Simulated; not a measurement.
# Ba2ZrS4 (I4/mmm): phonons and vibrational spectra

Wanted: phonon frequencies of Ba2ZrS4 (I4/mmm) and what follows from them.

Program: an electronic-structure code. Level of theory: DFT LDA, scalar-relativistic, plane waves, PAW; PAW set soft_1. Results are calculated unless marked as measured.

### 1. Starting point

Symmetry: I4/mmm, No. 139, tetragonal system. Conventional cell: a = 4.989 Å, b = 4.989 Å, c = 15.881 Å, α = 90.00°, β = 90.00°, γ = 90.00°. Nearest to Ba lie 9 S at 3.10 to 3.54 Å. Nearest to Zr lie 6 S at 2.49 to 2.58 Å. S has 2 Zr at 2.49 Å and 4 Ba at 3.36 Å nearest. S has 1 Zr at 2.58 Å and 5 Ba at 3.10 to 3.54 Å nearest. Farther neighbours and most contacts between anions are not listed.

Structure file:

```cif
data_structure
_symmetry_space_group_name_H-M 'P 1'
_symmetry_Int_Tables_number 1
_cell_length_a 8.6888
_cell_length_b 8.6888
_cell_length_c 8.6888
_cell_angle_alpha 146.631
_cell_angle_beta 146.631
_cell_angle_gamma 47.911
_cell_volume 197.65
loop_
_atom_site_label
_atom_site_type_symbol
_atom_site_fract_x
_atom_site_fract_y
_atom_site_fract_z
_atom_site_occupancy
Ba1 Ba 0.64184 0.64184 0.00000 1
Ba2 Ba 0.35816 0.35816 0.00000 1
Zr3 Zr 0.00000 0.00000 0.00000 1
S4 S 0.50000 0.00000 0.50000 1
S5 S 0.00000 0.50000 0.50000 1
S6 S 0.83734 0.83734 0.00000 1
S7 S 0.16266 0.16266 0.00000 1
```

### 2. Bringing the structure to rest

The cell and atoms are relaxed, since residual forces and stress would shift the frequencies.

input.yaml reads:

```yaml
crystal:
  lattice:
    - [-2.4945997684, 2.4945997684, 7.9403742526]
    - [2.4945997684, -2.4945997684, 7.9403742526]
    - [2.4945997684, 2.4945997684, -7.9403742526]
  atoms:
    - { symbol: Ba, position: [0.64183905, 0.64183905, 0.0] }
    - { symbol: Ba, position: [0.35816095, 0.35816095, 0.0] }
    - { symbol: Zr, position: [0.0, 0.0, 0.0] }
    - { symbol: S, position: [0.5, 0.0, 0.5] }
    - { symbol: S, position: [0.0, 0.5, 0.5] }
    - { symbol: S, position: [0.83734027, 0.83734027, 0.0] }
    - { symbol: S, position: [0.16265973, 0.16265973, 0.0] }
kpoints:
  mp_grid: { grid: [10, 10, 10] }
hamiltonian:
  xc: lda
  pseudopotentials: { kind: paw, paw: { folder: soft_1 }, xc_functional: pbe }
scf:
  occupations: { method: gaussian, width: 0.02 }
output:
  forces: true
  stress: true
  eigenvalues: true
relax:
  adjacent_minimum: "off"
  f_tol: 0.005
  max_steps: 80
  cell: { stress_tol: 0.05 }
```

The run is started by

```bash
> dft run input.yaml --threads 4 --pin off --max-ram 8192MiB --backend cpu --events-out ev --progress --plain --runs-dir out
```

Numbers of over 12 decimals in the logs are rounded to 6 here.

Output:

```text
basis.fft_grid_basis auto: the FFT boxes are laid along the combinations [[1, 0, 1], [0, 1, 1], [0, 0, 1]] of the cell's own vectors, 4.989, 4.989 and 8.689 Å long. The dense box has 36×36×60 points. Along the cell's own vectors, as sized, it would have 60×60×60, 2.78 times as many. Of the 16 symmetry operations that the crystal satisfies within crystal.symmetry.tolerance (time reversal apart; of a slab, those that k [...]
Engine: dft, aarch64-unknown-linux-gnu
Pseudopotentials: kind: paw
Pseudopotential: Ba, paw, valence charge 10, recommended cutoff 420 eV (normal), soft_1/Ba.paw
Pseudopotential: Zr, paw, valence charge 12, recommended cutoff 420 eV (normal), soft_1/Zr.paw
Pseudopotential: S, paw, valence charge 6, recommended cutoff 420 eV (normal), soft_1/S.paw
Functional definition: SPW92
  exchange = slater_x
  correlation = pw_c
Crystal: 7 atoms, lattice volume = 197.653 Å³
Basis set: ecut = 420 eV, 3879 PW (Γ), FFT grids on a1+a3, a2+a3, a3
Bands: 35, of which v1, the nominal top of the filled ones, is band 28 counted from 1 (27 counted from 0)
Symmetry: 16 space group operations
Space group: I4/mmm (ITA 139), of the structure as read, at distance tolerance 5.8e-5 Å
k-points: 102 of 1000
Non-local potential: Ba, projectors of the file, l = 0: 3, l = 1: 2, l = 2: 2, l = 3: 2
Non-local potential: Zr, projectors of the file, l = 0: 3, l = 1: 2, l = 2: 2, l = 3: 1
Non-local potential: S, projectors of the file, l = 0: 2, l = 1: 2, l = 2: 1
PAW form: soft (Blöchl's): semilocal exchange-correlation on the pseudo side does not see the compensation charge
PAW frozen core: Ba, regenerated for the run's functional, and the local potential with it (the file was generated under x = pbe(κ = 0.804, μ = 0.219515), c = pbe(β = 0.066725))
PAW frozen core: Zr, regenerated for the run's functional, and the local potential with it (the file was generated under x = pbe(κ = 0.804, μ = 0.219515), c = pbe(β = 0.066725))
PAW frozen core: S, regenerated for the run's functional, and the local potential with it (the file was generated under x = pbe(κ = 0.804, μ = 0.219515), c = pbe(β = 0.066725))
PAW one-centre angular grid: Ba, 194 points (default); XC on 64 Gauss nodes
PAW one-centre angular grid: Zr, 590 points (default); XC on 64 Gauss nodes
PAW one-centre angular grid: S, 110 points (default); XC on 64 Gauss nodes
Initial density: superposition of atomic densities (chi_scale 0.1, normalization cell, long waves kept (reshape's long-wave potential 0.07 eV rms))
[...]
SCF iter   4: F=—  HF=-19128.986905 eV  |F-HF|=—  |Δ(HF+E_count)|=   6.68e-9  Δρ=1.09e-6  dr2=2.51e-9  ethr=1.10e-10  ⟨swp⟩=2.0  Hψ=4602  notcnv=0
SCF iter   5: F=—  HF=-19128.986905 eV  |F-HF|=—  |Δ(HF+E_count)|=  3.71e-10  Δρ=5.01e-7  dr2=5.32e-10  ethr=4.49e-12  ⟨swp⟩=2.7  Hψ=6240  notcnv=0
SCF iter   6: F=-19128.986905 eV  HF=-19128.986905 eV  |F-HF|=0.00e0  |Δ(HF+E_count)|=  2.18e-11  Δρ=8.87e-8  dr2=2.51e-11  ethr=1.00e-12  ⟨swp⟩=4.4  Hψ=16693  notcnv=0
SCF 5 converged in 6 iterations: F = -19128.986905 eV  dr2 = 2.51e-11
relax step   5: F+E_penalty+E_count = -19128.98690536 eV  Δ(F+E_penalty+E_count) = +1.949e-3 eV  max|allowed force component| = 2.589e-3 eV/Å  Δτ_max = 0.0000 Å  P = -0.008 GPa  Ω = 184.082 Å³  stress off target by 2.10e-2 GPa  SCF on the basis re-selected at this cell (its energy is not comparable with the rows above)  (6 SCF iters)
basis re-selected at this cell: Δ(F+E_penalty+E_count) = +1.949e-3 eV, ΔP = +0.001 GPa vs the last step (what re-selecting the basis moved, of the pressure what is left beyond the Pulay correction that the steps carried, after the strain that the cell walked since its last selection, with what the two solves' SCF thresholds leave and, on support functions, any second-order correction that the steps lacked; it is no m [...]
SCF converged after 6 iterations
Free energy (F): -19128.986905 eV
Harris-Foulkes:  -19128.986905 eV  (|F-HF|=0.00e0)
Internal energy: -19128.986905 eV  (E = F + TS)
E sigma→0 (E₀):  -19128.986905 eV
Fermi energy:    7.354886 eV
--- Per-component energies (eV) ---
  E_band       = -237.510877
  E_kinetic    = 1065.744854
  E_local      = -2301.700777  (includes V_loc(G=0)·N_el)
  E_nonlocal   = 411.279748
  E_hartree    = 795.751498
  E_xc         = -904.378848
  E_vxc        = -777.677810  (∫ρ·V_xc dr)
  E_paw        = -15220.929431  (= ΣΔE_a)
  E_vpaw       = -226.659757  (= ΣTr[D̂ρ^β])
  E_aug_tail   = -0.000031  (compensation charges beyond the density's cutoff)
  E_ewald      = -2976.302149
  E_core_change = 1.548231  (= ΣΔE_core)
  E_smearing   = -0.000000  (= −TS)
  E_closure    = 0.000000  (closes the sum)
  Σ components = -19128.986905   (vs F -19128.986905, Δ=0.00e0)
--- Forces (eV/Å), atoms counted from 1 ---
  atom   1  Ba    -0.00000000    -0.00000000    -0.00059476
  atom   2  Ba    -0.00000000    -0.00000000     0.00059476
  atom   3  Zr    -0.00000000    -0.00000000    -0.00000000
  atom   4  S      0.00000000     0.00000000     0.00000000
  atom   5  S      0.00000000     0.00000000     0.00000000
  atom   6  S      0.00000000     0.00000000    -0.00258947
  atom   7  S     -0.00000000     0.00000000     0.00258947
  max |Σ_I F_I| component: 1.41e-18 eV/Å
--- Stress (GPa, compression-positive) ---
       -0.001485       0.000000       0.000000
        0.000000      -0.001485       0.000000
        0.000000       0.000000      -0.021023
  P = ⅓ Tr σ = -0.0080 GPa (-0.080 kbar)
--- Band table (eV; the first three rows and the last of 102) ---
  k-point 0: bands = [... 24 lower, 6.1733, 7.0346, 7.0346, 7.0795, 7.5500, 8.6360, 8.6360, 10.0460, ... 3 higher]
  k-point 1: bands = [... 24 lower, 6.0570, 6.6234, 6.8581, 7.0726, 8.1230, 8.6386, 8.8247, 10.3316, ... 3 higher]
  k-point 2: bands = [... 24 lower, 6.0389, 6.2945, 6.6295, 7.0289, 8.9095, 8.9911, 9.3120, 10.9191, ... 3 higher]
  k-point 101: bands = [... 24 lower, 5.8822, 6.2247, 6.9153, 6.9153, 7.5578, 9.3598, 9.3598, 9.5703, ... 3 higher]
--- Relaxed structure (4 steps of the walk, 4 accepted, 1 SCFs on fresh bases) ---
  F+E_penalty+E_count = -19128.98690536 eV   max|allowed force component| = 2.589e-3 eV/Å   (the final SCF, on the basis selected at the relaxed cell)
  cell:  # Å, volume = 184.0821 Å³
    - [-2.441699, 2.441699, 7.719111]
    - [2.441699, -2.441699, 7.719111]
    - [2.441699, 2.441699, -7.719111]
  atoms:
    - { symbol: Ba, position: [0.640857, 0.640857, 0] }
    - { symbol: Ba, position: [0.359143, 0.359143, 0] }
    - { symbol: Zr, position: [0, 0, 0] }
    - { symbol: S, position: [0.5, 0, 0.5] }
    - { symbol: S, position: [0, 0.5, 0.5] }
    - { symbol: S, position: [0.835346, 0.835346, 0] }
    - { symbol: S, position: [0.164654, 0.164654, 0] }
```

The job ended after 53 s (4 threads of Arm Neoverse V1, shared host; peak memory 0.95 GiB).

The steps of the relaxation:

| step | energy less that of the first step (eV) | largest force component (eV/Å) | pressure (GPa) | volume (Å³) |
| --- | --- | --- | --- | --- |
| 1 | 0.0000 | 0.0969 | -4.13 | 197.65 |
| 2 | -0.1590 | 0.0288 | 1.93 | 179.04 |
| 3 | -0.1875 | 0.0109 | -0.23 | 184.70 |
| 4 | -0.1881 | 0.0027 | -0.01 | 184.08 |
| 5* | -0.1862 | 0.0026 | -0.01 | 184.08 |

Relaxation steps marked * repeat the geometry before them on a plane-wave basis chosen anew for their cell, so energy and pressure can jump there.

The run keeps the 16 symmetry operations that it works with, so distortions that break them were not tested.

| conventional cell, symmetrised | before | after | change |
| --- | --- | --- | --- |
| a (Å) | 4.989 | 4.883 | -2.1 % |
| b (Å) | 4.989 | 4.883 | -2.1 % |
| c (Å) | 15.881 | 15.438 | -2.8 % |
| volume (Å³/atom) | 28.24 | 26.30 | -6.9 % |

The atoms that moved most (Å, as changes of fractional coordinates times the final cell):

| atom | dx | dy | dz | length |
| --- | --- | --- | --- | --- |
| S7 | 0.000 | 0.000 | 0.031 | 0.031 |
| S6 | 0.000 | 0.000 | -0.031 | 0.031 |
| Ba1 | 0.000 | 0.000 | -0.015 | 0.015 |
| Ba2 | 0.000 | 0.000 | 0.015 | 0.015 |

This step gave:

| Item | Value |
| --- | --- |
| pressure | -0.007998 GPa |
| gap on the k-mesh | 0.3902 eV |
| volume per atom | 26.30 Å³ |
| direct gap on mesh | 0.4706 eV |

In this step the volume went from 28.24 to 26.30 Å³/atom.

### 3. Tight relaxation

Phonons need a cell at rest on their own settings, so the relaxation is repeated with tight tolerances on forces and stress on the k mesh and occupations of the first response run.

input.yaml, the sections that differ from step 2:

```yaml
crystal:
  lattice:
    - [-2.441699161, 2.441699161, 7.7191107662]
    - [2.441699161, -2.441699161, 7.7191107662]
    - [2.441699161, 2.441699161, -7.7191107662]
  atoms:
    - { symbol: Ba, position: [0.6408567053, 0.6408567053, 0.0] }
    - { symbol: Ba, position: [0.3591432947, 0.3591432947, 0.0] }
    - { symbol: Zr, position: [0.0, 0.0, 0.0] }
    - { symbol: S, position: [0.5, 0.0, 0.5] }
    - { symbol: S, position: [0.0, 0.5, 0.5] }
    - { symbol: S, position: [0.8353464131, 0.8353464131, 0.0] }
    - { symbol: S, position: [0.1646535869, 0.1646535869, 0.0] }
scf:
  occupations: { method: fixed }
relax:
  adjacent_minimum: "off"
  f_tol: 0.001
  max_steps: 60
  cell: { stress_tol: 0.01 }
# kpoints, hamiltonian, output: as in step 2
```

Output:

```text
[...]
Crystal: 7 atoms, lattice volume = 184.082 Å³
Basis set: ecut = 420 eV, 3637 PW (Γ), FFT grids on a1+a3, a2+a3, a3
Bands: 35, of which v1, the nominal top of the filled ones, is band 28 counted from 1 (27 counted from 0)
Symmetry: 16 space group operations
[...]
k-points: 102 of 1000
[...]
cell:  # Å, volume = 184.0489 Å³
    - [-2.441787, 2.441787, 7.717165]
    - [2.441787, -2.441787, 7.717165]
    - [2.441787, 2.441787, -7.717165]
  atoms:
    - { symbol: Ba, position: [0.640839, 0.640839, 0] }
    - { symbol: Ba, position: [0.359161, 0.359161, 0] }
    - { symbol: Zr, position: [0, 0, 0] }
    - { symbol: S, position: [0.5, 0, 0.5] }
    - { symbol: S, position: [0, 0.5, 0.5] }
    - { symbol: S, position: [0.835315, 0.835315, 0] }
    - { symbol: S, position: [0.164685, 0.164685, 0] }
[key lines of the parts left out:]
SCF converged after 7 iterations
Free energy (F): -19128.986911 eV
Fermi energy:    7.162166 eV
P = ⅓ Tr σ = 0.0015 GPa (0.015 kbar)
```

Run time: 40 s. Hardware: 4 threads; peak memory 0.9 GiB.

Little changed from the start: no atom moved by 0.005 Å and no cell edge by 0.1 %.

Numbers from this step:

```yaml
pressure: 0.001514 GPa
gap_on_the_k_mesh: 0.3888 eV
volume_per_atom: 26.29 Å³
direct_gap_on_mesh: 0.4694 eV
```

The largest force component left is 0.25 meV/Å and the pressure is 0.002 GPa, within the tolerances set. The cell now holds 26.29 Å³/atom.

### 4. Zone-centre response

The zone centre is the only wavevector solved here; it holds the modes that light can see, as far as symmetry allows. No field response is asked.

input.yaml, the sections that differ from step 3:

```yaml
crystal:
  lattice:
    - [-2.441786744, 2.441786744, 7.7171645751]
    - [2.441786744, -2.441786744, 7.7171645751]
    - [2.441786744, 2.441786744, -7.7171645751]
  atoms:
    - { symbol: Ba, position: [0.6408388511, 0.6408388511, 0.0] }
    - { symbol: Ba, position: [0.3591611489, 0.3591611489, 0.0] }
    - { symbol: Zr, position: [0.0, 0.0, 0.0] }
    - { symbol: S, position: [0.5, 0.0, 0.5] }
    - { symbol: S, position: [0.0, 0.5, 0.5] }
    - { symbol: S, position: [0.835314695, 0.835314695, 0.0] }
    - { symbol: S, position: [0.164685305, 0.164685305, 0.0] }
output:
  eigenvalues: true
phonons:
  method: dfpt
# kpoints, hamiltonian, scf: as in step 3
# relax: removed
```

Output:

```text
zone centre: on kpoints.mp_grid the ground state, and the responses unless they are solved on pairs of k-points, stand on 171 of the mesh's 1000 k-points, reduced under 4 symmetry operations, with k and −k counted as one. Each operation leaves every solved displacement unchanged or reverses it
[...]
Crystal: 7 atoms, lattice volume = 184.049 Å³
Basis set: ecut = 420 eV, 3637 PW (Γ), exchange–correlation on 120×120×120 points (8 copies of the dense FFT grid, shifted against one another)
Bands: 35, of which v1, the nominal top of the filled ones, is band 28 counted from 1 (27 counted from 0)
Symmetry: 16 space group operations
k-points: 171 of 1000 (irreducible under 4 space group operations, time reversal used)
[...]
SCF iter   1: F=—  HF=-19129.714673 eV  |F-HF|=—  |Δ(HF+E_count)|=         —  Δρ=2.51e-2  dr2=1.92e0  ethr=3.10e-3  ⟨swp⟩=5.1  Hψ=24950  notcnv=0  defer=634
[...]
SCF iter  11: F=-19128.986913 eV  HF=-19128.986913 eV  |F-HF|=3.64e-12  |Δ(HF+E_count)|=  4.73e-11  Δρ=3.73e-8  dr2=2.90e-12  ethr=1.00e-12  ⟨swp⟩=17.8  Hψ=46283  notcnv=0
SCF 1 converged in 11 iterations: F = -19128.986913 eV  dr2 = 2.90e-12
[...]
DFPT response loops at Γ: preconditioner auto → Resta (q_TF=auto, 2.238 Å⁻¹)  ε∞=12.4 (no band partly filled); β = 1.00, the filter's whole step (`scf.mixing.beta` (0.50) is not read by the response loops at its default; to damp them type it under 1.00, their step now; it binds the ground state too); Broyden in place of MSR1
SCF converged after 11 iterations
Free energy (F): -19128.986913 eV
[...]
Internal energy: -19128.986913 eV  (E = F + TS)
E sigma→0 (E₀):  -19128.986913 eV
Fermi energy:    7.162166 eV
[...]
--- Band table (eV; the first three rows and the last of 171) ---
  k-point 0: bands = [... 24 lower, 6.1743, 7.0364, 7.0364, 7.0816, 7.5510, 8.6376, 8.6376, 10.0477, ... 3 higher]
  k-point 1: bands = [... 24 lower, 6.0579, 6.6254, 6.8600, 7.0747, 8.1239, 8.6402, 8.8263, 10.3328, ... 3 higher]
  k-point 2: bands = [... 24 lower, 6.0410, 6.2956, 6.6317, 7.0310, 8.9110, 8.9922, 9.3137, 10.9202, ... 3 higher]
  k-point 170: bands = [... 24 lower, 5.8829, 6.2269, 6.9167, 6.9167, 7.5588, 9.3623, 9.3623, 9.5725, ... 3 higher]
--- Phonons (Γ-DFPT): 9 representative perturbations + reference, on 171 of 1000 k-points (Σ response iterations 27) ---
  k mesh reduced under 4 symmetry operations, with k and −k counted as one. Each operation leaves every solved displacement unchanged or reverses it
  ASR residual: 1.908e-5 → 0.000e0 eV/Å²; symmetrization residual: 1.128e-5 eV/Å²
  ASR residual per site (eV/Å²): 1.41e-6 1.41e-6 1.23e-5 1.91e-5 1.91e-5 1.34e-5 1.34e-5
  Γ frequencies (cm⁻¹): 0.00 0.00 0.00 23.46 23.46 55.68 55.68 79.23 79.23 108.64 108.64 117.63 121.95 121.95 131.31 141.21 163.31 277.36 320.69 388.78 388.78
  non-analytic LO–TO correction: not included (Born effective charges unavailable; polar crystals: no LO–TO splitting at Γ)
```

Elapsed: 7.6 min, on 4 threads; peak memory 3.8 GiB; 29 min of CPU time.

In the SCF lines HF is the Harris–Foulkes energy and dr2 the Hartree energy of the density residual, in eV; the loop may stop once dr2 is under the threshold and the program's other checks hold. Hψ counts applications of the Hamiltonian.

This step gave:

```yaml
sum_rule_residual_before_enforcement: 1.91e-5 eV/Å²
point_group: 4/mmm
highest_optical_mode_at_the_zone_centre_no_lo_to_term: 388.8 cm⁻¹
lowest_optical_zone_centre_mode: 23.46 cm⁻¹
```

Without the LO-TO term. Patterns of degenerate modes are one choice out of their space. Modes at Γ, with each element's share of the kinetic energy:

| mode | frequency (cm⁻¹) | symmetry | Ba % | Zr % | S % |
| --- | --- | --- | --- | --- | --- |
| 1 | 0.0 | acoustic | 56 | 18 | 26 |
| 2 | 0.0 | acoustic | 56 | 18 | 26 |
| 3 | 0.0 | acoustic | 56 | 18 | 26 |
| 4 | 23.5 | Eu | 19 | 5 | 75 |
| 5 | 23.5 | Eu | 19 | 5 | 75 |
| 6 | 55.7 | Eg | 98 | 0 | 2 |
| 7 | 55.7 | Eg | 98 | 0 | 2 |
| 8 | 79.2 | Eu | 5 | 65 | 30 |
| 9 | 79.2 | Eu | 5 | 65 | 30 |
| 10 | 108.6 | Eu | 20 | 1 | 79 |
| 11 | 108.6 | Eu | 20 | 1 | 79 |
| 12 | 117.6 | A1g | 100 | 0 | 0 |
| 13 | 122.0 | Eg | 2 | 0 | 98 |
| 14 | 122.0 | Eg | 2 | 0 | 98 |
| 15 | 131.3 | A2u | 43 | 34 | 23 |
| 16 | 141.2 | B2u | 0 | 0 | 100 |
| 17 | 163.3 | A2u | 0 | 40 | 60 |
| 18 | 277.4 | A2u | 1 | 7 | 91 |
| 19 | 320.7 | A1g | 0 | 0 | 100 |
| 20 | 388.8 | Eu | 0 | 11 | 89 |
| 21 | 388.8 | Eu | 0 | 11 | 89 |

Displacements in mode 4 (23.5 cm⁻¹), the largest set to 1:
```
Ba1  0.21 -0.27  0.00
Ba2  0.21 -0.27  0.00
Zr3 -0.19  0.25  0.00
S4   0.48  0.20  0.00
S5  -0.16 -0.62  0.00
S6  -0.78  1.00  0.00
S7  -0.78  1.00  0.00
```

Displacements in mode 19 (320.7 cm⁻¹), the largest set to 1:
```
Ba1  0.00  0.00  0.00
Ba2  0.00  0.00  0.00
Zr3  0.00  0.00  0.00
S4   0.00  0.00  0.00
S5   0.00  0.00  0.00
S6   0.00  0.00 -1.00
S7   0.00  0.00  1.00
```

Before it was imposed, the acoustic sum rule was missed by 1.9e-5 eV/Å². Small misses are needed for a sound result but don't prove that mesh and cutoff are converged. The lowest optical mode is real, 23.5 cm⁻¹.

### 5. What came out

| Property | Result |
| --- | --- |
| space group after relaxation (within 0.01 Å) | I4/mmm |
| volume per atom | 26.3 Å³ |
| gap on the k-mesh | 0.389 eV |
| highest optical mode at the zone centre (no LO-TO term) | 389 cm⁻¹ |
| lowest optical zone-centre mode | 23.5 cm⁻¹ |
| imaginary modes at Γ (the only wavevector solved) | none |

The structure is stable against zone-centre distortions, since no mode there is imaginary; other wavevectors were not solved, so zone-boundary instabilities are untested. Without the field, the optical modes at Γ span 23 to 389 cm⁻¹. No dispersion was computed. The highest mode in this list at Γ, 388.8 cm⁻¹, is mostly motion of S (89 % of the kinetic energy). Spin-orbit coupling is left out, which can matter for the heavy elements here. The PAW files were made for PBE and serve the other functionals too. These are harmonic frequencies at zero temperature: anharmonic shifts, linewidths and thermal expansion are left out.

[Logs are printed without paths, hosts, clocks, repeated set-up lines and the standing remarks that a program may print on its own settings, such as how far it seeks lower states.]

[Hosts, paths, dates, database ids (printed as entryN), source tags and the programs' standing remarks are cut or masked in the printed files.]
